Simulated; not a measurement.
# Magnetic state of Li2MnO2 from several starts, part 2 of 2

Wanted: the moments of Li2MnO2 and the energy of each order that was tried.

Plane-wave spin-polarised DFT; first run at LDA with U = 5.2 eV on Mn d; each input names its own settings.

So far. Step 4 (Run 3 (antiferro q=(0,1/2,1/2) +−)): The run ends antiferromagnetic, with moments up to 4.30 μB, 2.76 meV an atom below the first run in free energy. Step 5 (Order 4, typed as antiferro q=(0,1/2,0) +−): The run ends antiferromagnetic, with moments up to 4.30 μB, 2.76 meV an atom below the first run in free energy.

### Step 6. Order 5, typed as antiferro q=(1/2,0,1/2) +−

Level of this step: LDA with U = 5.2 eV on Mn d; plane-wave spin-polarised DFT, collinear, default PAW files, self-consistent single point.

The shells start from the occupation matrices of the lowest run so far, in the hope that the orders share one orbital state.

This order needs a doubled cell of 10 atoms.

This run holds the same structure in another cell (a 3.195 → 6.390 Å, b 6.390 → 3.195 Å, c 5.303 → 6.191 Å, α 90.0 → 105.0°, β 90.0 → 58.9°).

input.yaml

```yaml
crystal:
  lattice:
    - [6.39, 0.0, 0.0]
    - [-1.5975, 2.7669511651, 0.0]
    - [3.195, 0.0, 5.303]
  atoms:
    - { symbol: Li, position: [0.1378333333, 0.3333333333, 0.391] }
    - { symbol: Li, position: [0.6378333333, 0.3333333333, 0.391] }
    - { symbol: Li, position: [0.8621666666, 0.6666666667, 0.609] }
    - { symbol: Li, position: [0.3621666666, 0.6666666667, 0.609] }
    - { symbol: Mn, position: [0.0, 0.0, 0.0], spin: 4.5 }
    - { symbol: Mn, position: [0.5, 0.0, 0.0], spin: -4.5 }
    - { symbol: O, position: [0.0421666666, 0.6666666667, 0.249] }
    - { symbol: O, position: [0.5421666666, 0.6666666667, 0.249] }
    - { symbol: O, position: [0.9578333334, 0.3333333333, 0.751] }
    - { symbol: O, position: [0.4578333333, 0.3333333333, 0.751] }
magnetization:
  spin_polarized: true
kpoints:
  mp_grid: { grid: [8, 8, 8] }
hamiltonian:
  xc: lda
  hubbard:
    occupation_matrices:
      a2_more:
        matrix:
          - [0.9977, 0.0, 0.0003, -0.0003, 0.0]
          - [0.0, 0.9967, 0.0, 0.0, 0.0001]
          - [0.0003, 0.0, 0.997, -0.0002, 0.0]
          - [-0.0003, 0.0, -0.0002, 0.9973, 0.0]
          - [0.0, 0.0001, 0.0, 0.0, 0.997]
      a2_less:
        matrix:
          - [0.0303, 0.0, -0.001, -0.0001, 0.0]
          - [0.0, 0.0744, 0.0, 0.0, 0.0279]
          - [-0.001, 0.0, 0.0721, 0.0284, 0.0]
          - [-0.0001, 0.0, 0.0284, 0.0497, 0.0]
          - [0.0, 0.0279, 0.0, 0.0, 0.0496]
    sites:
      - { site: 4, l: d, u_eff: 5.2, starting_ns: [{ spin: up, occupation_matrix: a2_more }, { spin: down, occupation_matrix: a2_less }] }
      - { site: 5, l: d, u_eff: 5.2, starting_ns: [{ spin: up, occupation_matrix: a2_less }, { spin: down, occupation_matrix: a2_more }] }
    projectors: ortho-atomic
scf:
  occupations: { method: fermi_dirac, width: 0.1 }
  lower_state_search: "off"
checkpoint:
  write: ground.run
  compress: false
  write_wavefunctions: false
  write_every: 100000
```

On the command line:

```
dft run input.yaml --threads 4 --pin off --max-ram 8192MiB --backend cpu --events-out ev --progress --plain --runs-dir out
```

Numbers of over 12 decimals in the logs are rounded to 6 here.

What it wrote:

```text
[...]
Crystal: 10 atoms, lattice volume = 93.761 Å³
Basis set: ecut = 420 eV, 1833 PW (Γ)
Bands: 48, of which v1, the nominal top of the filled ones, is band 33 counted from 1 (32 counted from 0)
Symmetry: 2 space group operations
k-points: 260 of 512
[...]
Starting moments: Σ|m| = 9 μB on 2 of 10 sites
[...]
Free energy (F): -10713.523329 eV
[...]
Internal energy: -10713.523329 eV  (E = F + TS)
E sigma→0 (E₀):  -10713.523329 eV
Entropy (-TS):   -0.000000 eV (-0.000 meV/atom)
Fermi energy:    8.757344 eV
[...]
--- Specified on-site occupations, and those of the state reported ---
  electrons in the specified blocks: 10.5236 specified, 10.5245 found
[...]
Occupation matrices written to <dir>
[key lines of the parts left out:]
SCF converged after 11 iterations
Magnetization: -0.0000 μB (33.0000 up, 33.0000 down)
```

Elapsed: 14 s, on 4 threads of AMD EPYC 9B45 (Zen 5), shared host; peak memory 2 GiB.

The run ends antiferromagnetic, with moments up to 4.30 μB, 2.76 meV an atom below the first run in free energy.

### Step 7. Run 6 (antiferro q=(0,0,1/2) +−)

The shells start from the occupation matrices of the lowest run so far, in the hope that the orders share one orbital state.

The cell is doubled to 10 atoms to hold this order.

This run holds the same structure in another cell (a 6.390 → 3.195 Å, c 6.191 → 10.606 Å, α 105.0 → 90.0°, β 58.9 → 90.0°).

input.yaml

```yaml
crystal:
  lattice:
    - [3.195, 0.0, 0.0]
    - [-1.5975, 2.7669511651, 0.0]
    - [0.0, 0.0, 10.606]
  atoms:
    - { symbol: Li, position: [0.6666666667, 0.3333333333, 0.1955] }
    - { symbol: Li, position: [0.6666666667, 0.3333333333, 0.6955] }
    - { symbol: Li, position: [0.3333333333, 0.6666666667, 0.3045] }
    - { symbol: Li, position: [0.3333333333, 0.6666666667, 0.8045] }
    - { symbol: Mn, position: [0.0, 0.0, 0.0], spin: 4.5 }
    - { symbol: Mn, position: [0.0, 0.0, 0.5], spin: -4.5 }
    - { symbol: O, position: [0.3333333333, 0.6666666667, 0.1245] }
    - { symbol: O, position: [0.3333333333, 0.6666666667, 0.6245] }
    - { symbol: O, position: [0.6666666667, 0.3333333333, 0.3755] }
    - { symbol: O, position: [0.6666666667, 0.3333333333, 0.8755] }
magnetization:
  spin_polarized: true
kpoints:
  mp_grid: { grid: [8, 8, 2] }
hamiltonian:
  xc: lda
  hubbard:
    occupation_matrices:
      a2_more:
        matrix:
          - [0.9977, -0.0003, -0.0001, 0.0001, 0.0002]
          - [-0.0003, 0.997, 0.0002, -0.0001, -0.0002]
          - [-0.0001, 0.0002, 0.9968, 0.0, -0.0001]
          - [0.0001, -0.0001, 0.0, 0.997, 0.0001]
          - [0.0002, -0.0002, -0.0001, 0.0001, 0.9972]
      a2_less:
        matrix:
          - [0.0303, 0.0009, 0.0005, 0.0, 0.0001]
          - [0.0009, 0.0726, -0.001, 0.0002, 0.0283]
          - [0.0005, -0.001, 0.0738, 0.028, 0.0002]
          - [0.0, 0.0002, 0.028, 0.0497, 0.0]
          - [0.0001, 0.0283, 0.0002, 0.0, 0.0497]
    sites:
      - { site: 4, l: d, u_eff: 5.2, starting_ns: [{ spin: up, occupation_matrix: a2_more }, { spin: down, occupation_matrix: a2_less }] }
      - { site: 5, l: d, u_eff: 5.2, starting_ns: [{ spin: up, occupation_matrix: a2_less }, { spin: down, occupation_matrix: a2_more }] }
    projectors: ortho-atomic
scf:
  occupations: { method: fermi_dirac, width: 0.1 }
  lower_state_search: "off"
checkpoint:
  write: ground.run
  compress: false
  write_wavefunctions: false
  write_every: 100000
```

What it wrote:

```text
[...]
Crystal: 10 atoms, lattice volume = 93.761 Å³
Basis set: ecut = 420 eV, 1847 PW (Γ)
Bands: 48, of which v1, the nominal top of the filled ones, is band 33 counted from 1 (32 counted from 0)
Symmetry: 2 space group operations
k-points: 68 of 128
[...]
Starting moments: Σ|m| = 9 μB on 2 of 10 sites
[...]
Free energy (F): -10713.497348 eV
[...]
Internal energy: -10713.497348 eV  (E = F + TS)
E sigma→0 (E₀):  -10713.497348 eV
Entropy (-TS):   -0.000000 eV (-0.000 meV/atom)
Fermi energy:    8.702751 eV
[...]
--- Specified on-site occupations, and those of the state reported ---
  electrons in the specified blocks: 10.5236 specified, 10.5271 found
[...]
Occupation matrices written to <dir>
[key lines of the parts left out:]
SCF converged after 13 iterations
Magnetization: 0.0000 μB (33.0000 up, 33.0000 down)
```

Elapsed: 2 s, on 4 threads; peak memory 0.79 GiB; 7.4 s of CPU time.

The run ends antiferromagnetic, with moments up to 4.30 μB, 0.166 meV an atom below the first run in free energy.

### Step 8. Order 7, typed as antiferro q=(0,1/2,1/2) +−

An open shell under U can end in several orbital states, so this order is run again from the occupation matrices of the lowest run so far.

input.yaml, the sections that differ from step 7:

```yaml
crystal:
  lattice:
    - [3.195, 0.0, 0.0]
    - [-3.195, 5.5339023302, 0.0]
    - [-1.5975, 2.7669511651, 5.303]
  atoms:
    - { symbol: Li, position: [0.6666666667, 0.9711666666, 0.391] }
    - { symbol: Li, position: [0.6666666667, 0.4711666666, 0.391] }
    - { symbol: Li, position: [0.3333333333, 0.0288333333, 0.609] }
    - { symbol: Li, position: [0.3333333333, 0.5288333333, 0.609] }
    - { symbol: Mn, position: [0.0, 0.0, 0.0], spin: 4.5 }
    - { symbol: Mn, position: [0.0, 0.5, 0.0], spin: -4.5 }
    - { symbol: O, position: [0.3333333333, 0.2088333333, 0.249] }
    - { symbol: O, position: [0.3333333333, 0.7088333333, 0.249] }
    - { symbol: O, position: [0.6666666667, 0.7911666666, 0.751] }
    - { symbol: O, position: [0.6666666667, 0.2911666666, 0.751] }
kpoints:
  mp_grid: { grid: [8, 8, 8] }
# magnetization, hamiltonian, scf, checkpoint: as in step 7
```

What it wrote:

```text
[...]
Crystal: 10 atoms, lattice volume = 93.761 Å³
Basis set: ecut = 420 eV, 1833 PW (Γ)
Bands: 48, of which v1, the nominal top of the filled ones, is band 33 counted from 1 (32 counted from 0)
Symmetry: 2 space group operations
k-points: 260 of 512
[...]
Starting moments: Σ|m| = 9 μB on 2 of 10 sites
[...]
Free energy (F): -10713.523329 eV
[...]
Internal energy: -10713.523329 eV  (E = F + TS)
E sigma→0 (E₀):  -10713.523329 eV
Entropy (-TS):   -0.000000 eV (-0.000 meV/atom)
Fermi energy:    8.757344 eV
[...]
--- Specified on-site occupations, and those of the state reported ---
  electrons in the specified blocks: 10.5236 specified, 10.5245 found
[...]
Occupation matrices written to <dir>
[key lines of the parts left out:]
SCF converged after 11 iterations
Magnetization: 0.0000 μB (33.0000 up, 33.0000 down)
```

Elapsed: 13 s, on 4 threads; peak memory 2 GiB; 49 s of CPU time.

The run ends antiferromagnetic, with moments up to 4.30 μB, 2.76 meV an atom below the first run in free energy.

It ends on the same state as the earlier run of this order.

### Step 9. Run 8 (antiferro q=(1/2,0,0) +−)

The same order again, its shells started from the orbital state of the lowest run.

input.yaml, the sections that differ from step 8:

```yaml
crystal:
  lattice:
    - [6.39, 0.0, 0.0]
    - [-1.5975, 2.7669511651, 0.0]
    - [0.0, 0.0, 5.303]
  atoms:
    - { symbol: Li, position: [0.3333333334, 0.3333333333, 0.391] }
    - { symbol: Li, position: [0.8333333333, 0.3333333333, 0.391] }
    - { symbol: Li, position: [0.1666666666, 0.6666666667, 0.609] }
    - { symbol: Li, position: [0.6666666666, 0.6666666667, 0.609] }
    - { symbol: Mn, position: [0.0, 0.0, 0.0], spin: 4.5 }
    - { symbol: Mn, position: [0.5, 0.0, 0.0], spin: -4.5 }
    - { symbol: O, position: [0.1666666666, 0.6666666667, 0.249] }
    - { symbol: O, position: [0.6666666666, 0.6666666667, 0.249] }
    - { symbol: O, position: [0.3333333334, 0.3333333333, 0.751] }
    - { symbol: O, position: [0.8333333333, 0.3333333333, 0.751] }
kpoints:
  mp_grid: { grid: [4, 8, 4] }
# magnetization, hamiltonian, scf, checkpoint: as in step 8
```

What it wrote:

```text
[...]
Crystal: 10 atoms, lattice volume = 93.761 Å³
Basis set: ecut = 420 eV, 1841 PW (Γ)
Bands: 48, of which v1, the nominal top of the filled ones, is band 33 counted from 1 (32 counted from 0)
Symmetry: 2 space group operations
k-points: 68 of 128
[...]
Starting moments: Σ|m| = 9 μB on 2 of 10 sites
[...]
Free energy (F): -10713.523247 eV
[...]
Internal energy: -10713.523247 eV  (E = F + TS)
E sigma→0 (E₀):  -10713.523247 eV
Entropy (-TS):   -0.000000 eV (-0.000 meV/atom)
Fermi energy:    8.719577 eV
[...]
--- Specified on-site occupations, and those of the state reported ---
  electrons in the specified blocks: 10.5236 specified, 10.5245 found
[...]
Occupation matrices written to <dir>
[key lines of the parts left out:]
SCF converged after 11 iterations
Magnetization: 0.0000 μB (33.0000 up, 33.0000 down)
```

Run time: 3.5 s. Hardware: 4 threads; peak memory 0.85 GiB.

The run ends antiferromagnetic, with moments up to 4.30 μB, 2.76 meV an atom below the first run in free energy.

It ends on the same state as the earlier run of this order.

### Step 10. Run 9 (antiferro q=(0,1/2,0) +−)

The same order again, its shells started from the orbital state of the lowest run.

input.yaml, the sections that differ from step 9:

```yaml
crystal:
  lattice:
    - [3.195, 0.0, 0.0]
    - [-3.195, 5.5339023302, 0.0]
    - [0.0, 0.0, 5.303]
  atoms:
    - { symbol: Li, position: [0.6666666667, 0.1666666666, 0.391] }
    - { symbol: Li, position: [0.6666666667, 0.6666666666, 0.391] }
    - { symbol: Li, position: [0.3333333333, 0.3333333334, 0.609] }
    - { symbol: Li, position: [0.3333333333, 0.8333333333, 0.609] }
    - { symbol: Mn, position: [0.0, 0.0, 0.0], spin: 4.5 }
    - { symbol: Mn, position: [0.0, 0.5, 0.0], spin: -4.5 }
    - { symbol: O, position: [0.3333333333, 0.3333333334, 0.249] }
    - { symbol: O, position: [0.3333333333, 0.8333333333, 0.249] }
    - { symbol: O, position: [0.6666666667, 0.1666666666, 0.751] }
    - { symbol: O, position: [0.6666666667, 0.6666666666, 0.751] }
kpoints:
  mp_grid: { grid: [8, 4, 4] }
# magnetization, hamiltonian, scf, checkpoint: as in step 9
```

What it wrote:

```text
[...]
Crystal: 10 atoms, lattice volume = 93.761 Å³
Basis set: ecut = 420 eV, 1841 PW (Γ)
Bands: 48, of which v1, the nominal top of the filled ones, is band 33 counted from 1 (32 counted from 0)
Symmetry: 2 space group operations
k-points: 68 of 128
[...]
Starting moments: Σ|m| = 9 μB on 2 of 10 sites
[...]
Free energy (F): -10713.523247 eV
[...]
Internal energy: -10713.523247 eV  (E = F + TS)
E sigma→0 (E₀):  -10713.523247 eV
Entropy (-TS):   -0.000000 eV (-0.000 meV/atom)
Fermi energy:    8.719577 eV
[...]
--- Specified on-site occupations, and those of the state reported ---
  electrons in the specified blocks: 10.5236 specified, 10.5245 found
[...]
Occupation matrices written to <dir>
[key lines of the parts left out:]
SCF converged after 11 iterations
Magnetization: 0.0000 μB (33.0000 up, 33.0000 down)
```

Wall time 3.3 s (4 threads); peak memory 0.85 GiB; 12 s of CPU time.

The run ends antiferromagnetic, with moments up to 4.30 μB, 2.76 meV an atom below the first run in free energy.

It ends on the same state as the earlier run of this order.

### Step 11. Order 10, typed as ferro +

The same order again, its shells started from the orbital state of the lowest run.

input.yaml

```yaml
crystal:
  lattice:
    - [3.195, 0.0, 0.0]
    - [-1.5975, 2.7669511651, 0.0]
    - [0.0, 0.0, 5.303]
  atoms:
    - { symbol: Li, position: [0.6666666667, 0.3333333333, 0.391] }
    - { symbol: Li, position: [0.3333333333, 0.6666666667, 0.609] }
    - { symbol: Mn, position: [0.0, 0.0, 0.0], spin: 4.5 }
    - { symbol: O, position: [0.3333333333, 0.6666666667, 0.249] }
    - { symbol: O, position: [0.6666666667, 0.3333333333, 0.751] }
magnetization:
  spin_polarized: true
kpoints:
  mp_grid: { grid: [8, 8, 4] }
hamiltonian:
  xc: lda
  hubbard:
    occupation_matrices:
      a2_more:
        matrix:
          - [0.9977, -0.0003, -0.0001, 0.0001, 0.0002]
          - [-0.0003, 0.997, 0.0002, -0.0001, -0.0002]
          - [-0.0001, 0.0002, 0.9968, 0.0, -0.0001]
          - [0.0001, -0.0001, 0.0, 0.997, 0.0001]
          - [0.0002, -0.0002, -0.0001, 0.0001, 0.9972]
      a2_less:
        matrix:
          - [0.0303, 0.0009, 0.0005, 0.0, 0.0001]
          - [0.0009, 0.0726, -0.001, 0.0002, 0.0283]
          - [0.0005, -0.001, 0.0738, 0.028, 0.0002]
          - [0.0, 0.0002, 0.028, 0.0497, 0.0]
          - [0.0001, 0.0283, 0.0002, 0.0, 0.0497]
    sites:
      - { site: 2, l: d, u_eff: 5.2, starting_ns: [{ spin: up, occupation_matrix: a2_more }, { spin: down, occupation_matrix: a2_less }] }
    projectors: ortho-atomic
scf:
  occupations: { method: fermi_dirac, width: 0.1 }
  lower_state_search: "off"
checkpoint:
  write: ground.run
  compress: false
  write_wavefunctions: false
  write_every: 100000
```

What it wrote:

```text
[...]
Crystal: 5 atoms, lattice volume = 46.881 Å³
Basis set: ecut = 420 eV, 917 PW (Γ)
Bands: 24, of which v1, the nominal top of the filled ones, is band 17 counted from 1 (16 counted from 0)
Symmetry: 2 space group operations
k-points: 132 of 256
[...]
Starting moments: Σ|m| = 4.5 μB on 1 of 5 sites
[...]
Free energy (F): -5356.747843 eV
[...]
Internal energy: -5356.747842 eV  (E = F + TS)
E sigma→0 (E₀):  -5356.747843 eV
Entropy (-TS):   -0.000000 eV (-0.000 meV/atom)
Fermi energy:    8.640506 eV
[...]
--- Specified on-site occupations, and those of the state reported ---
  electrons in the specified blocks: 5.2618 specified, 5.2632 found
[...]
Occupation matrices written to <dir>
[key lines of the parts left out:]
SCF converged after 13 iterations
Magnetization: 5.0000 μB (19.0000 up, 14.0000 down)
```

It took 1.8 s on 4 threads; peak memory 0.57 GiB.

The run ends ferromagnetic, with moments up to 4.30 μB.

It ends on the same state as the earlier run of this order.

### Step 12. Energies of the orders

Lowest of the starts tried; no proof of the ground state. Ranking, by row:

| typed order | final state | order kept | energy over the lowest (meV an atom) | energy (meV a magnetic atom) | largest moment (μB) | net moment (μB a cell) | atoms |
| --- | --- | --- | --- | --- | --- | --- | --- |
| antiferro q=(1/2,0,1/2) +- | antiferromagnetic | yes | 0 | 0 | 4.301 | 0 | 10 |
| antiferro q=(0,1/2,1/2) +- | antiferromagnetic | yes | 0 | 0 | 4.301 | 0 | 10 |
| antiferro q=(1/2,0,0) +- | antiferromagnetic | yes | 0.008 | 0.041 | 4.3 | 0 | 10 |
| antiferro q=(0,1/2,0) +- | antiferromagnetic | yes | 0.008 | 0.041 | 4.3 | 0 | 10 |
| antiferro q=(0,0,1/2) +- | antiferromagnetic | yes | 2.598 | 12.99 | 4.304 | 0 | 10 |
| ferro + | ferromagnetic | yes | 2.764 | 13.82 | 4.305 | 5 | 5 |

### Step 13. Do the couplings give these energies?

Couplings from a run on the lowest state (constrained moments), for some of the shells:

| pair | distance (Å) | mean J (meV) | range within the shell (meV) |
| --- | --- | --- | --- |
| Mn–Mn | 3.19 | -1.83 | 0.013 |
| Mn–Mn | 5.30 | -0.0735 | 0 |
| Mn–Mn | 5.53 | -0.00300 | 0 |
| Mn–Mn | 6.19 | -0.0125 | 0 |
| Mn–Mn | 6.39 | -8.1e-4 | 0 |
| Mn–Mn | 7.66 | -0.0105 | 0.014 |
| Mn–Mn | 8.30 | -1.2e-4 | 0 |
| Mn–Mn | 8.45 | 2.5e-4 | 0 |

With E = −Σ J e·e over ordered pairs, summed pair by pair out to 11.52 Å, the orders cost (meV a magnetic atom):

| typed order | self-consistent | from the couplings |
| --- | --- | --- |
| antiferro q=(1/2,0,1/2) +- | 0.0 | 0.0 |
| antiferro q=(0,1/2,1/2) +- | 0.0 | 0.0 |
| antiferro q=(1/2,0,0) +- | 0.0 | 0.1 |
| antiferro q=(0,1/2,0) +- | 0.0 | 0.2 |
| antiferro q=(0,0,1/2) +- | 13.0 | 14.3 |
| ferro + | 13.8 | 15.2 |

### Step 14. What came out

```json
{
 "lowest state found": "antiferromagnetic (typed antiferro q=(1/2,0,1/2) +−)",
 "largest site moment in that state": "4.30 μB",
 "net moment a cell in that state": "0 μB",
 "next state": "antiferromagnetic, 0.0409 meV a magnetic atom higher"
}
```

What this shows: Of the runs that finished, the antiferromagnetic state from the start «antiferro q=(1/2,0,1/2) +−» lies lowest, with moments up to 4.30 μB, 0.041 meV a magnetic atom below the next, another antiferromagnetic state. The two lowest states lie so close that the mesh, the functional or spin–orbit coupling could swap them. The moments on Mn change by no more than 1 % between the orders, so they keep their size. A coupling run on the lowest state with moments reads a negative rotation (-3.7 meV a cell at q = (0.30, -0.30, 0.10) of its cell, a point of a coarse mesh), so another order, collinear or not, may lie lower; for orders in the ranking the self-consistent energies outweigh this reading. The couplings rank the orders as the self-consistent runs do; the largest miss is 1.35 meV, on an order at 13.8 meV.

Caveats: The k meshes of the cells are not all equivalent, which blurs small differences. Only the starts of this study were tried, which is no proof of the ground state: further patterns and wavevectors are not in the ranking. The cell is a database entry; whether it is the phase that this substance takes at low temperature was not checked, so the results belong to this structure alone. The program's own search for lower states was off in the run that this rests on.

[Logs and program files are shortened in this print: banners, set-up blocks, solver, clock and traceback lines can be left out without a mark of their own.]

[Logs are printed without paths, hosts, clocks, repeated set-up lines and the standing remarks that a program may print on its own settings, such as how far it seeks lower states.]

[Hosts, paths, dates, database ids (printed as entryN), source tags and the programs' standing remarks are cut or masked in the printed files.]

[Where a cell is said to come from a database of computed structures, the database is the Materials Project.]
